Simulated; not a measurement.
# Y_Sn (0) in a 72-atom cell of SnO2 (P4_2/mnm)

How does the lattice of SnO2 (P4_2/mnm) respond to Y_Sn at charge 0, and which states lie at the filling edge? The model is a cell of 72 host atoms with 1 Sn taken out and 1 Y put in.

Method: plane-wave PAW DFT, r2SCAN; relaxation and single points of a defect supercell.

**1. The starting structure**

The cell holds 72 atoms: 23 Sn, 48 O and 1 Y. Its edges and angles: a = 9.516 Å, b = 9.516 Å, c = 9.602 Å, α = 90.0°, β = 90.0°, γ = 90.0°. It derives from SnO2 (space group P4_2/mnm). Nearest the centre at fractional (0.500, 0.500, 0.667): Y68 at 0.00 Å, O71 at 2.06 Å, O18 at 2.06 Å, O28 at 2.07 Å, O45 at 2.07 Å, O34 at 2.07 Å, O51 at 2.07 Å, Sn62 at 3.20 Å.

As a file:

```xyz
72
Lattice="9.5155 0.0000 0.0000 0.0000 9.5155 0.0000 0.0000 0.0000 9.6020" Properties=species:S:1:pos:R:3 pbc="T T T"
Sn    2.3789    2.3789    1.6003
Sn    0.0000    0.0000    0.0000
O     0.9233    3.8345    1.6003
O     3.8345    0.9233    1.6003
O     1.4556    1.4556    0.0000
O     3.3022    3.3022    0.0000
Sn    2.3789    2.3789    4.8010
Sn    0.0000    0.0000    3.2007
O     0.9233    3.8345    4.8010
O     3.8345    0.9233    4.8010
O     1.4556    1.4556    3.2007
O     3.3022    3.3022    3.2007
Sn    2.3789    2.3789    8.0017
Sn    0.0000    0.0000    6.4014
O     0.9233    3.8345    8.0017
O     3.8345    0.9233    8.0017
O     1.4556    1.4556    6.4014
O     3.3022    3.3022    6.4014
Sn    2.3789    7.1366    1.6003
Sn    0.0000    4.7578    0.0000
O     0.9233    8.5922    1.6003
O     3.8345    5.6810    1.6003
O     1.4556    6.2134    0.0000
O     3.3022    8.0599    0.0000
Sn    2.3789    7.1366    4.8010
Sn    0.0000    4.7578    3.2007
O     0.9233    8.5922    4.8010
O     3.8345    5.6810    4.8010
O     1.4556    6.2134    3.2007
O     3.3022    8.0599    3.2007
Sn    2.3789    7.1366    8.0017
Sn    0.0000    4.7578    6.4014
O     0.9233    8.5922    8.0017
O     3.8345    5.6810    8.0017
O     1.4556    6.2134    6.4014
O     3.3022    8.0599    6.4014
Sn    7.1366    2.3789    1.6003
Sn    4.7578    0.0000    0.0000
O     5.6810    3.8345    1.6003
O     8.5922    0.9233    1.6003
O     6.2134    1.4556    0.0000
O     8.0599    3.3022    0.0000
Sn    7.1366    2.3789    4.8010
Sn    4.7578    0.0000    3.2007
O     5.6810    3.8345    4.8010
O     8.5922    0.9233    4.8010
O     6.2134    1.4556    3.2007
O     8.0599    3.3022    3.2007
Sn    7.1366    2.3789    8.0017
Sn    4.7578    0.0000    6.4014
O     5.6810    3.8345    8.0017
O     8.5922    0.9233    8.0017
O     6.2134    1.4556    6.4014
O     8.0599    3.3022    6.4014
Sn    7.1366    7.1366    1.6003
Sn    4.7578    4.7578    0.0000
O     5.6810    8.5922    1.6003
O     8.5922    5.6810    1.6003
O     6.2134    6.2134    0.0000
O     8.0599    8.0599    0.0000
Sn    7.1366    7.1366    4.8010
Sn    4.7578    4.7578    3.2007
O     5.6810    8.5922    4.8010
O     8.5922    5.6810    4.8010
O     6.2134    6.2134    3.2007
O     8.0599    8.0599    3.2007
Sn    7.1366    7.1366    8.0017
Y     4.7578    4.7578    6.4014
O     5.6810    8.5922    8.0017
O     8.5922    5.6810    8.0017
O     6.2134    6.2134    6.4014
O     8.0599    8.0599    6.4014
```

Known beforehand: the electronic dielectric constant, (4.60, 4.60, 4.91), and the static one, (13.48, 13.48, 10.42), from a response run on this crystal (DFPT, PBEsol) at that run's own cell.

The cell's shortest repeat is 9.5 Å.

The total moment is held at 1 μB.

**2. Relaxation, r2SCAN**

Random displacements of about 0.05 Å break the site symmetry at the start, so that the relaxation can reach a distorted minimum if there is one. Forces are taken at one point at (¼, ¼, ¼). The electron count is odd, so at least one spin is unpaired; this run locks the moment at 1 μB.

File q0_M1.relax/input.yaml:

```yaml
crystal:
  lattice:
    - [4.75775154, 0.0, 0.0]
    - [0.0, 4.75775154, 0.0]
    - [0.0, 0.0, 3.20068146]
  atoms:
    - { symbol: Sn, position: [0.5, 0.5, 0.5] }
    - { symbol: Sn, position: [0.0, 0.0, 0.0] }
    - { symbol: O, position: [0.19405723, 0.80594277, 0.5] }
    - { symbol: O, position: [0.80594277, 0.19405723, 0.5] }
    - { symbol: O, position: [0.30594277, 0.30594277, 0.0] }
    - { symbol: O, position: [0.69405723, 0.69405723, 0.0] }
  supercell: [2, 2, 3]
  defects: [{ substitution: { at: 67, symbol: "Y" } }]
basis:
  ecutwfc: 500
  xc_grid: 2
hamiltonian:
  xc: r2scan
  pseudopotentials: { kind: paw, paw: { folder: soft_1 } }
kpoints:
  mp_grid: { grid: [1, 1, 1], shift: [0.25, 0.25, 0.25] }
magnetization:
  spin_polarized: true
  initial_magnetization: 1
  spin_locking: { lock_magnetization: hard }
scf:
  occupations: { method: fixed }
  max_iter: 80
output:
  forces: true
  charged_corrections: { epsilon: [4.6, 4.6, 4.91], static_epsilon: [13.48, 13.48, 10.42] }
relax:
  f_tol: 0.02
  max_steps: 80
  random_displacement: { amplitude: 0.05, seed: 6726 }
checkpoint:
  write: "../q0_M1.relax.run"
  compress: false
  write_wavefunctions: true
  write_every: 100000
```

Run with:

```sh
$ dft run input.yaml --threads 4 --pin off --max-ram 15073MiB --backend cpu --events-out ev --progress --plain --runs-dir out
```

Numbers of over 12 decimals in the logs are rounded to 6 here.

Output:

```text
[... repeated set-up lines and file paths are left out, and long positions are rounded to six places ...]
Warning: This run holds its total moment fixed (magnetization.spin_locking.lock_magnetization: hard) and mixes its density by anderson or broyden (scf.mixing.algorithm, typed or taken by auto). [...]
Engine: dft, aarch64-unknown-linux-gnu
Pseudopotentials: kind: paw
Pseudopotential: Sn, paw, valence charge 14, recommended cutoff 500 eV (meta_gga), soft_1/Sn.paw
Pseudopotential: O, paw, valence charge 6, recommended cutoff 500 eV (meta_gga), soft_1/O.paw
Pseudopotential: Y, paw, valence charge 11, recommended cutoff 500 eV (meta_gga), soft_1/Y.paw
Functional definition: r2SCAN
  parameter k0 = 0.174
  parameter k1 = 0.065
  parameter a1 = 4.9479
  exchange = r2scan_x(k0 = k0, k1 = k1, a1 = a1)
  correlation = r2scan_c
Crystal: 72 atoms, lattice volume = 869.415 Å³
Basis set: ecut = 500 eV, 22119 PW (Γ), exchange–correlation on 144×144×144 points (8 copies of the dense FFT grid, shifted against one another)
Bands: 383, of which v1, the nominal top of the filled ones, is band 311 counted from 1 (310 counted from 0)
Symmetry: 1 space group operations
k-points: 1
Non-local potential: Sn, projectors of the file, l = 0: 2, l = 1: 2, l = 2: 2, l = 3: 1
Non-local potential: O, projectors of the file, l = 0: 2, l = 1: 2, l = 2: 1
Non-local potential: Y, projectors of the file, l = 0: 3, l = 1: 2, l = 2: 2, l = 3: 1
PAW form: soft (Blöchl's): semilocal exchange-correlation on the pseudo side does not see the compensation charge
PAW frozen core: Sn, regenerated for the run's functional (the file was generated under x = pbe(κ = 0.804, μ = 0.219515), c = pbe(β = 0.066725))
PAW frozen core: O, regenerated for the run's functional (the file was generated under x = pbe(κ = 0.804, μ = 0.219515), c = pbe(β = 0.066725))
PAW frozen core: Y, regenerated for the run's functional (the file was generated under x = pbe(κ = 0.804, μ = 0.219515), c = pbe(β = 0.066725))
PAW one-centre angular grid: Sn, 590 points (default); XC on 160 Gauss nodes
PAW one-centre angular grid: O, 302 points (default); XC on 160 Gauss nodes
PAW one-centre angular grid: Y, 590 points (default); XC on 160 Gauss nodes
Initial density: superposition of atomic densities (chi_scale 0.1, normalization cell, long waves kept (reshape's long-wave potential 0.13 eV rms))
Starting moments: Σ|m| = 1 μB on 72 of 72 sites
Initial wavefunctions: pseudopotential atomic-orbital guess
Functional: x = r2scan, c = r2scan; τ floored in thin density (d = 2e-4 eV/Å³)
SCF iter   1: F=—  HF=-170057.731169 eV  |F-HF|=—  |Δ(HF+E_count)|=         —  Δρ=4.21e-2 (↑4.21e-2 ↓4.16e-2)  dr2=6.01e1  dr2_τ=1.62e0  dr2_m=4.98e-2  M=1.000 μB ∫|m|=1.060 μB  β_m=1.20  ethr=3.10e-3  ⟨swp⟩=4.0  Hψ=2442  notcnv=0  defer=138
preconditioner: auto → Resta (q_TF=auto, 2.579 Å⁻¹)  ε∞=3.3  [insulator: Δε(μ)=0.249 eV  Ē_g=20.804 eV  n_scr=250 (ndim 8)  ℏωp=31.3 eV  f_vac=0.000  ε∞_Penn≈3.3]
spin=Collinear: Resta preconditioning applied to the charge; magnetization (m = ρ↑ − ρ↓) channel mixes plain (no charge-response kernel on spin).
SCF iter   2: F=—  HF=-170051.563871 eV  |F-HF|=—  |Δ(HF+E_count)|=    6.17e0  Δρ=2.71e-2 (↑2.71e-2 ↓2.71e-2)  dr2=2.31e1  dr2_τ=1.31e-1  dr2_m=1.47e-2  M=1.000 μB ∫|m|=1.188 μB  β_m=1.20  ethr=3.10e-3  ⟨swp⟩=2.5  Hψ=1225  notcnv=0  defer=139  κ⁻¹=1.0e0(r=1)
SCF iter   3: F=—  HF=-170050.733328 eV  |F-HF|=—  |Δ(HF+E_count)|=   8.31e-1  Δρ=1.62e-2 (↑1.37e-2 ↓1.62e-2)  dr2=4.30e0  dr2_τ=6.33e-2  dr2_m=1.26e-1  M=1.000 μB ∫|m|=1.221 μB  β_m=1.20  ethr=3.10e-3  ⟨swp⟩=2.0  Hψ=879  notcnv=0  defer=141  κ⁻¹=1.0e-1(r=2)
SCF iter   4: F=—  HF=-170050.735122 eV  |F-HF|=—  |Δ(HF+E_count)|=   1.79e-3  Δρ=9.20e-3 (↑9.20e-3 ↓8.85e-3)  dr2=1.44e0  dr2_τ=2.91e-2  dr2_m=1.37e-2  M=1.000 μB ∫|m|=1.177 μB  β_m=1.20  ethr=6.92e-4  ⟨swp⟩=2.0  Hψ=982  notcnv=0  defer=140  κ⁻¹=5.1e-2(r=3)
SCF iter   5: F=—  HF=-170050.929742 eV  |F-HF|=—  |Δ(HF+E_count)|=   1.95e-1  Δρ=5.32e-3 (↑3.78e-3 ↓5.32e-3)  dr2=4.23e-1  dr2_τ=9.82e-3  dr2_m=2.22e-2  M=1.000 μB ∫|m|=1.193 μB  β_m=1.20  ethr=2.33e-4  ⟨swp⟩=2.0  Hψ=1036  notcnv=0  defer=141  κ⁻¹=5.8e-3(r=4)
SCF iter   6: F=—  HF=-170050.957505 eV  |F-HF|=—  |Δ(HF+E_count)|=   2.78e-2  Δρ=2.59e-3 (↑2.06e-3 ↓2.59e-3)  dr2=1.14e-1  dr2_τ=3.22e-3  dr2_m=7.68e-3  M=1.000 μB ∫|m|=1.186 μB  β_m=1.20  ethr=6.81e-5  ⟨swp⟩=2.0  Hψ=945  notcnv=0  defer=141  κ⁻¹=3.5e-3(r=5)
SCF iter   7: F=—  HF=-170050.977247 eV  |F-HF|=—  |Δ(HF+E_count)|=   1.97e-2  Δρ=9.71e-4 (↑8.42e-4 ↓9.71e-4)  dr2=2.25e-2  dr2_τ=3.92e-4  dr2_m=5.42e-4  M=1.000 μB ∫|m|=1.193 μB  β_m=1.20  ethr=1.83e-5  ⟨swp⟩=2.0  Hψ=845  notcnv=0  defer=141  κ⁻¹=3.9e-4(r=6)
SCF iter   8: F=—  HF=-170050.981875 eV  |F-HF|=—  |Δ(HF+E_count)|=   4.63e-3  Δρ=6.05e-4 (↑4.58e-4 ↓6.05e-4)  dr2=6.48e-3  dr2_τ=1.83e-4  dr2_m=5.86e-4  M=1.000 μB ∫|m|=1.192 μB  β_m=1.20  ethr=3.62e-6  ⟨swp⟩=2.0  Hψ=973  notcnv=0  defer=141  κ⁻¹=3.5e-4(r=7)
SCF iter   9: F=—  HF=-170050.984913 eV  |F-HF|=—  |Δ(HF+E_count)|=   3.04e-3  Δρ=3.99e-4 (↑2.74e-4 ↓3.99e-4)  dr2=2.74e-3  dr2_τ=4.97e-5  dr2_m=1.31e-4  M=1.000 μB ∫|m|=1.191 μB  β_m=1.20  ethr=1.04e-6  ⟨swp⟩=2.0  Hψ=1056  notcnv=0  defer=136  κ⁻¹=3.3e-5(r=8)
SCF iter  10: F=—  HF=-170050.985309 eV  |F-HF|=—  |Δ(HF+E_count)|=   3.96e-4  Δρ=2.03e-4 (↑1.41e-4 ↓2.03e-4)  dr2=5.83e-4  dr2_τ=1.57e-5  dr2_m=4.98e-5  M=1.000 μB ∫|m|=1.190 μB  β_m=1.20  ethr=4.42e-7  ⟨swp⟩=2.0  Hψ=941  notcnv=0  defer=141  κ⁻¹=2.4e-5(r=8)
SCF iter  11: F=—  HF=-170050.985396 eV  |F-HF|=—  |Δ(HF+E_count)|=   8.76e-5  Δρ=1.01e-4 (↑8.93e-5 ↓1.01e-4)  dr2=2.07e-4  dr2_τ=3.72e-6  dr2_m=5.38e-6  M=1.000 μB ∫|m|=1.189 μB  β_m=1.20  ethr=9.38e-8  ⟨swp⟩=2.0  Hψ=782  notcnv=0  defer=141  κ⁻¹=3.8e-5(r=8)
SCF iter  12: F=—  HF=-170050.985439 eV  |F-HF|=—  |Δ(HF+E_count)|=   4.28e-5  Δρ=6.30e-5 (↑4.06e-5 ↓6.30e-5)  dr2=7.92e-5  dr2_τ=1.23e-6  dr2_m=4.35e-6  M=1.000 μB ∫|m|=1.189 μB  β_m=1.20  ethr=3.33e-8  ⟨swp⟩=2.0  Hψ=1251  notcnv=0  defer=141  κ⁻¹=1.6e-5(r=8)
SCF iter  13: F=—  HF=-170050.985450 eV  |F-HF|=—  |Δ(HF+E_count)|=   1.06e-5  Δρ=2.80e-5 (↑1.75e-5 ↓2.80e-5)  dr2=1.24e-5  dr2_τ=3.38e-7  dr2_m=1.35e-6  M=1.000 μB ∫|m|=1.189 μB  β_m=1.20  ethr=1.28e-8  ⟨swp⟩=2.0  Hψ=902  notcnv=0  defer=141  κ⁻¹=2.0e-5(r=8)
SCF iter  14: F=-170050.985453 eV  HF=-170050.985453 eV  |F-HF|=1.41e-7  |Δ(HF+E_count)|=   3.28e-6  Δρ=1.05e-5 (↑9.12e-6 ↓1.05e-5)  dr2=2.30e-6  dr2_τ=3.87e-8  dr2_m=5.91e-8  M=1.000 μB ∫|m|=1.189 μB  ethr=1.61e-9  ⟨swp⟩=3.0  Hψ=1964  notcnv=0
SCF 1 converged in 14 iterations: F = -170050.985453 eV  dr2 = 2.30e-6
  greatest PAW one-centre occupation: 0.997 electrons in one spin orbital (limit 2), on the Y atom at site 67 (counted from 0), in its partial waves of l = 0
relax step   1: F+E_penalty+E_count = -170050.98545272 eV  Δ(F+E_penalty+E_count) = +0.000e0 eV  max|allowed force component| = 3.820e0 eV/Å  Δτ_max = 0.0000 Å  (14 SCF iters, dr2 threshold 1.00e-5 eV, accepted)
[... the SCF cycles and remarks between the steps are left out from here to the last step ...]
relax step   2: F+E_penalty+E_count = -170053.78712034 eV  Δ(F+E_penalty+E_count) = -2.802e0 eV  max|allowed force component| = 9.332e-1 eV/Å  Δτ_max = 0.1964 Å  (9 SCF iters, dr2 threshold 1.00e-4 eV, accepted)
relax step   3: F+E_penalty+E_count = -170054.09142566 eV  Δ(F+E_penalty+E_count) = -3.043e-1 eV  max|allowed force component| = 1.067e-1 eV/Å  Δτ_max = 0.0882 Å  (8 SCF iters, dr2 threshold 5.44e-5 eV, accepted)
relax step   4: F+E_penalty+E_count = -170054.10378797 eV  Δ(F+E_penalty+E_count) = -1.236e-2 eV  max|allowed force component| = 1.949e-2 eV/Å  Δτ_max = 0.0301 Å  (9 SCF iters, dr2 threshold 7.11e-7 eV, accepted)
iter 1 solved again at ethr=5.33e-11 eV; its pass at ethr=3.10e-3 eV (dr2=3.31e-7 eV) is discarded
SCF iter   1: F=—  HF=-170054.103787 eV  |F-HF|=—  |Δ(HF+E_count)|=         —  Δρ=4.63e-6 (↑4.43e-6 ↓4.63e-6)  dr2=3.31e-7  dr2_τ=8.85e-9  dr2_m=2.63e-9  M=1.000 μB ∫|m|=1.197 μB  β_m=1.20  ethr=5.33e-11  ⟨swp⟩=1.0  Hψ=1914  notcnv=0  defer=136
SCF iter   2: F=—  HF=-170054.103788 eV  |F-HF|=—  |Δ(HF+E_count)|=   2.41e-7  Δρ=3.40e-6 (↑3.40e-6 ↓3.38e-6)  dr2=1.96e-7  dr2_τ=4.80e-9  dr2_m=2.03e-10  M=1.000 μB ∫|m|=1.197 μB  β_m=1.20  ethr=5.33e-11  ⟨swp⟩=1.0  Hψ=630  notcnv=0  defer=136  κ⁻¹=1.0e0(r=1)
SCF iter   3: F=-170054.103788 eV  HF=-170054.103788 eV  |F-HF|=2.99e-8  |Δ(HF+E_count)|=   2.77e-7  Δρ=1.32e-6 (↑1.30e-6 ↓1.32e-6)  dr2=4.18e-8  dr2_τ=6.89e-10  dr2_m=1.25e-10  M=1.000 μB ∫|m|=1.197 μB  ethr=1.61e-11  ⟨swp⟩=2.0  Hψ=2363  notcnv=0
SCF 5 converged in 3 iterations: F = -170054.103788 eV  dr2 = 4.18e-8
relax step   5: F+E_penalty+E_count = -170054.10378804 eV  Δ(F+E_penalty+E_count) = -7.660e-8 eV  max|allowed force component| = 1.940e-2 eV/Å  Δτ_max = 0.0000 Å  (3 SCF iters, accepted)
NSCF: frozen V_eff on 1 k-points
the band table was solved once a step of the walk had ended and its energy, with any forces and stress, was formed, with the checks that follow a solve (3347 applications of the Hamiltonian). They found nothing against the state; [...]
iter 1 solved again at ethr=6.73e-12 eV; its pass at ethr=3.10e-3 eV (dr2=4.18e-8 eV) is discarded
SCF iter   1: F=—  HF=-170054.103788 eV  |F-HF|=—  |Δ(HF+E_count)|=         —  Δρ=1.32e-6 (↑1.30e-6 ↓1.32e-6)  dr2=4.17e-8  dr2_τ=6.88e-10  dr2_m=1.26e-10  M=1.000 μB ∫|m|=1.197 μB  β_m=1.20  ethr=6.73e-12  ⟨swp⟩=1.0  Hψ=2130  notcnv=0
SCF iter   2: F=-170054.103788 eV  HF=-170054.103788 eV  |F-HF|=1.99e-8  |Δ(HF+E_count)|=   1.56e-8  Δρ=9.90e-7 (↑9.84e-7 ↓9.90e-7)  dr2=2.33e-8  dr2_τ=3.70e-10  dr2_m=1.44e-10  M=1.000 μB ∫|m|=1.197 μB  ethr=6.72e-12  ⟨swp⟩=2.0  Hψ=1393  notcnv=0
SCF 6 converged in 2 iterations: F = -170054.103788 eV  dr2 = 2.33e-8
NSCF: frozen V_eff on 1 k-points
the band table was solved once a step of the walk had ended and its energy, with any forces and stress, was formed, with the checks that follow a solve (2423 applications of the Hamiltonian). They found nothing against the state; [...]
SCF converged after 2 iterations
Stability not checked: this state was not tested for a lower state beside it, because the mixer in use, unlike msr1, does not test its closes by its own steps (another_mixer; see scf.mixing.algorithm and scf.lower_state_search)
Magnetization: 1.0000 μB (311.0000 up, 310.0000 down)
Absolute magnetization: 1.1966 μB (∫|ρ↑−ρ↓|, with the PAW one-centre terms)
Spin contamination: 0.0008 ħ² per cell (⟨S²⟩ above its minimum at these occupations)
Per-site moments (μB) at R_I (Å): [(-0.000659778, 0.847467), (-0.000439458, 0.845139), (0.020511, 0.848042), [... 69 left out ...]
Free energy (F): -170054.103788 eV
Harris-Foulkes:  -170054.103788 eV  (|F-HF|=1.99e-8)
Internal energy: -170054.103788 eV  (E = F + TS)
E sigma→0 (E₀):  -170054.103788 eV
Fermi energy:    8.716576 (↑ 8.716576, ↓ 8.562542) eV
--- Per-component energies (eV) ---
  E_band       = -1937.815848
  E_kinetic    = 12417.205565
  E_local      = -38096.209979  (includes V_loc(G=0)·N_el)
  E_nonlocal   = 5858.185089
  E_hartree    = 17275.376599
  E_xc         = -6219.566042
  E_vxc        = -7065.049291  (∫ρ·V_xc dr)
  E_paw        = -111955.743780  (= ΣΔE_a)
  E_vpaw       = -10044.188545  (= ΣTr[D̂ρ^β])
  E_aug_tail   = 0.014898  (compensation charges beyond the density's cutoff)
  E_vtau       = 441.473459  (kinetic-family band-sum trace: ∫τ·v_τ [+ j·A + Jᵃ·Aᵃ] dr)
  E_ewald      = -49348.591399
  E_core_change = 15.225261  (= ΣΔE_core)
  E_smearing   = -0.000000  (= −TS)
  E_closure    = 0.000000  (closes the sum)
  Σ components = -170054.103788   (vs F -170054.103788, Δ=0.00e0)
--- Forces (eV/Å), atoms counted from 1 ---
  atom   1  Sn     0.00635149     0.00074452    -0.00238412
  atom   2  Sn     0.01493606     0.00540694    -0.00881673
  [... 15 atoms left out ...]
  atom  18  O     -0.00442687    -0.00603583     0.00872421
  [... 9 atoms left out ...]
  atom  28  O      0.00989375    -0.00627613    -0.00175531
  [... 5 atoms left out ...]
  atom  34  O      0.01007981    -0.00484402     0.00757523
  [... 10 atoms left out ...]
  atom  45  O     -0.00103482     0.00135524    -0.00528753
  [... 5 atoms left out ...]
  atom  51  O      0.00118843     0.00172264     0.00217093
  [... 1 atom left out ...]
  atom  53  O     -0.00343208    -0.00404500    -0.00043377
  [... 2 atoms left out ...]
  atom  56  Sn    -0.00444558     0.00020814    -0.01945230
  [... 5 atoms left out ...]
  atom  62  Sn    -0.00299371    -0.00110150     0.01583500
  [... 5 atoms left out ...]
  atom  68  Y      0.00162204    -0.00757448    -0.00303920
  [... 2 atoms left out ...]
  atom  71  O      0.00773240     0.00714650    -0.00360475
  [... 1 atom left out ...]
  max |Σ_I F_I| component: 1.41e-3 eV/Å
--- Band table (eV) ---
  k-point 0 ↑: bands = ["-31.3706", "-12.7390", "-12.7234", "-12.6742", [... 375 left out ...] "20.8057", "20.8507", "20.9172", "20.9580"]
  k-point 0 ↓: bands = ["-31.3737", "-12.7317", "-12.7159", "-12.6671", [... 375 left out ...] "20.8149", "20.8606", "20.9263", "20.9686"]
--- Relaxed structure (5 steps of the walk, 5 accepted, 0 SCFs on fresh bases) ---
  F+E_penalty+E_count = -170054.10378804 eV   max|allowed force component| = 1.940e-2 eV/Å
  atoms:
    - { symbol: Sn, position: [0.249971, 0.250257, 0.166081] }
    - { symbol: Sn, position: [-0.000511, -0.000162, -0.000174] }
    [... 15 atoms left out ...]
    - { symbol: O, position: [0.337759, 0.337959, 0.666031] }
    [... 9 atoms left out ...]
    - { symbol: O, position: [0.397520, 0.601583, 0.484897] }
    [... 5 atoms left out ...]
    - { symbol: O, position: [0.397721, 0.601803, 0.847132] }
    [... 10 atoms left out ...]
    - { symbol: O, position: [0.601289, 0.397930, 0.485146] }
    [... 5 atoms left out ...]
    - { symbol: O, position: [0.601481, 0.398129, 0.846981] }
    [... 1 atom left out ...]
    - { symbol: O, position: [0.651355, 0.154558, 0.666009] }
    [... 2 atoms left out ...]
    - { symbol: Sn, position: [0.499651, 0.499825, 0.001574] }
    [... 5 atoms left out ...]
    - { symbol: Sn, position: [0.499635, 0.499777, 0.330509] }
    [... 5 atoms left out ...]
    - { symbol: Y, position: [0.499406, 0.500082, 0.666059] }
    [... 2 atoms left out ...]
    - { symbol: O, position: [0.661418, 0.661777, 0.665976] }
    [... 1 atom left out ...]
```

Elapsed: 6.8 min, on 4 threads of Arm Neoverse V1, shared host; peak memory 4.9 GiB.

Step by step:

```csv
step,energy less that of the first step (eV),largest force component (eV/Å)
1,0.0000,3.8195
2,-2.8017,0.9332
3,-3.1060,0.1067
4,-3.1183,0.0195
5,-3.1183,0.0194
```

The atoms that moved most (Å, from the sites as typed, ahead of the random displacement, the mean shift of all atoms taken out):

```
atom      dx      dy      dz  length
 O28  -0.048   0.045  -0.139   0.154
 O34  -0.046   0.047   0.139   0.153
 O51   0.046  -0.045   0.137   0.151
 O45   0.045  -0.046  -0.137   0.151
 O71   0.084   0.085  -0.001   0.120
 O18  -0.084  -0.085   0.000   0.120
 O23  -0.042   0.028   0.017   0.054
 O41   0.028  -0.042   0.018   0.053
```

The largest force component ends at 0.0194 eV/Å, within the tolerance of 0.02 eV/Å. The energy fell by 3.12 eV, counted from the randomly displaced start.

Neighbours of Y68 at the end:

```csv
atom,distance (Å)
O71,2.178
O18,2.178
O34,2.213
O28,2.213
O45,2.214
O51,2.214
Sn56,3.222
Sn62,3.222
```

(Continued in part 2 of 2.)

[Logs are printed without paths, hosts, clocks, repeated set-up lines and the standing remarks that a program may print on its own settings, such as how far it seeks lower states.]

[Hosts, paths, dates, database ids (printed as entryN), source tags and the programs' standing remarks are cut or masked in the printed files.]

[A defect's name tells the site on which it was built; relaxed atoms can leave that site.]

[For some hosts the program warned that the k-mesh of the response run may be too coarse for force constants and the static dielectric constant; such warnings are not shown here.]
